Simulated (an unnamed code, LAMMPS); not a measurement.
# Settings and their price: glassy 21Sc2O3-79SiO2 (mol %) (116 atoms)

Density of this cell: 2.67 g/cm³. The cell holds 116 atoms: 14 Sc, 27 Si and 75 O. Cell: a = 11.716 Å, b = 11.716 Å, c = 11.716 Å, α = 90.0°, β = 90.0°, γ = 90.0°. 116 atoms (14 Sc, 27 Si, 75 O) placed at random at 2.6 g/cm³, melted at 4000 K for 10 ps at fixed volume with the Morse and Coulomb pair potential with partial charges (Pedone, Malavasi, Menziani, Cormack and Segre, J. Phys. Chem. B 110, 11780 (2006)). Quenched from 4000 K to 300 K at 100 K/ps and fixed volume, held 10 ps at zero pressure.

Geometry: as in the input.

Reference run: Kohn-Sham DFT, PBE, PAW (set soft_2), plane waves (unnamed code), cutoff 420 eV, Γ point, fixed occupations.

* r.m.s. force component: 1.261 eV/Å
* pressure: 2.477 GPa
* gap (highest filled to lowest empty level): 2.274 eV
* SCF cycles: 10
* time: 9 s on 8 threads of Intel Xeon 6975P-C (Granite Rapids), shared host

Q: Estimate how much each variant changes the results, and its time and memory.
- own harder PAW set (930 eV)
- cutoff 600 eV
- functional r2SCAN (500 eV)
- cutoff 300 eV
- support functions low
- functional BLYP
- dispersion D3(BJ)+ATM
- k-mesh 2×2×2

Differences are against the plane-wave reference (Kohn-Sham DFT, PBE, PAW (set soft_2), plane waves), whose r.m.s. force component is 1.26 eV/Å. Energies are set beside the reference only for runs with its functional, potentials and electron count. The program adds a Pulay correction for the finite basis to its stress, so pressure follows the cutoff otherwise than in a code without one. Times are for 8 threads of Intel Xeon 6975P-C (Granite Rapids), shared host. The reference's time includes grids, which some other runs skip.

```csv
run,"Δ force, r.m.s. (meV/Å)",share of r.m.s. force (%),Δ energy (meV/atom),Δ pressure (GPa),Δ gap (eV),cycles,time,host memory (GiB)
reference,-,-,-,-,-,10,9 s,2.4
own harder PAW set (930 eV),5.83,0.462,-,-0.0486,-0.0039,16,32 s,7.2
cutoff 600 eV,0.505,0.0401,-3.75,0.004,3.0e-4,10,14 s,3.8
functional r2SCAN (500 eV),141,11.1,-,-4.28,0.429,11,20 s,5.0
cutoff 300 eV,22.4,1.77,299,0.0464,-0.0095,11,5.9 s,1.7
support functions low,0.73,0.0579,-4.88,-0.0018,0.0012,16,78 s,4.7
functional BLYP,46.6,3.69,-,1.88,-0.0888,12,8.8 s,2.4
dispersion D3(BJ)+ATM,7.37,0.584,-,-1.71,0,10,8.6 s,2.4
k-mesh 2×2×2,3.38,0.268,-0.396,-0.0025,0.0016,10,93 s,12
```

Among the changes of functional, dispersion, potentials or spin set against this reference, functional r2SCAN (500 eV) moves the forces most, by 141 meV/Å r.m.s. (11 %). Among numerical settings the force difference runs from 0.51 meV/Å (cutoff 600 eV) to 22 meV/Å (cutoff 300 eV). At 116 atoms the run with support functions low takes roughly 8.7 times the time of plane waves (whose run also made extra analyses, so the like-for-like ratio is larger), in 16 SCF cycles against 10. Differences between support functions and plane waves include what basis error the plane-wave run still has. 

[Logs are printed without paths, hosts, clocks, repeated set-up lines and the standing remarks that a program may print on its own settings, such as how far it seeks lower states.]

[Hosts, paths, dates, database ids (printed as entryN), source tags and the programs' standing remarks are cut or masked in the printed files.]
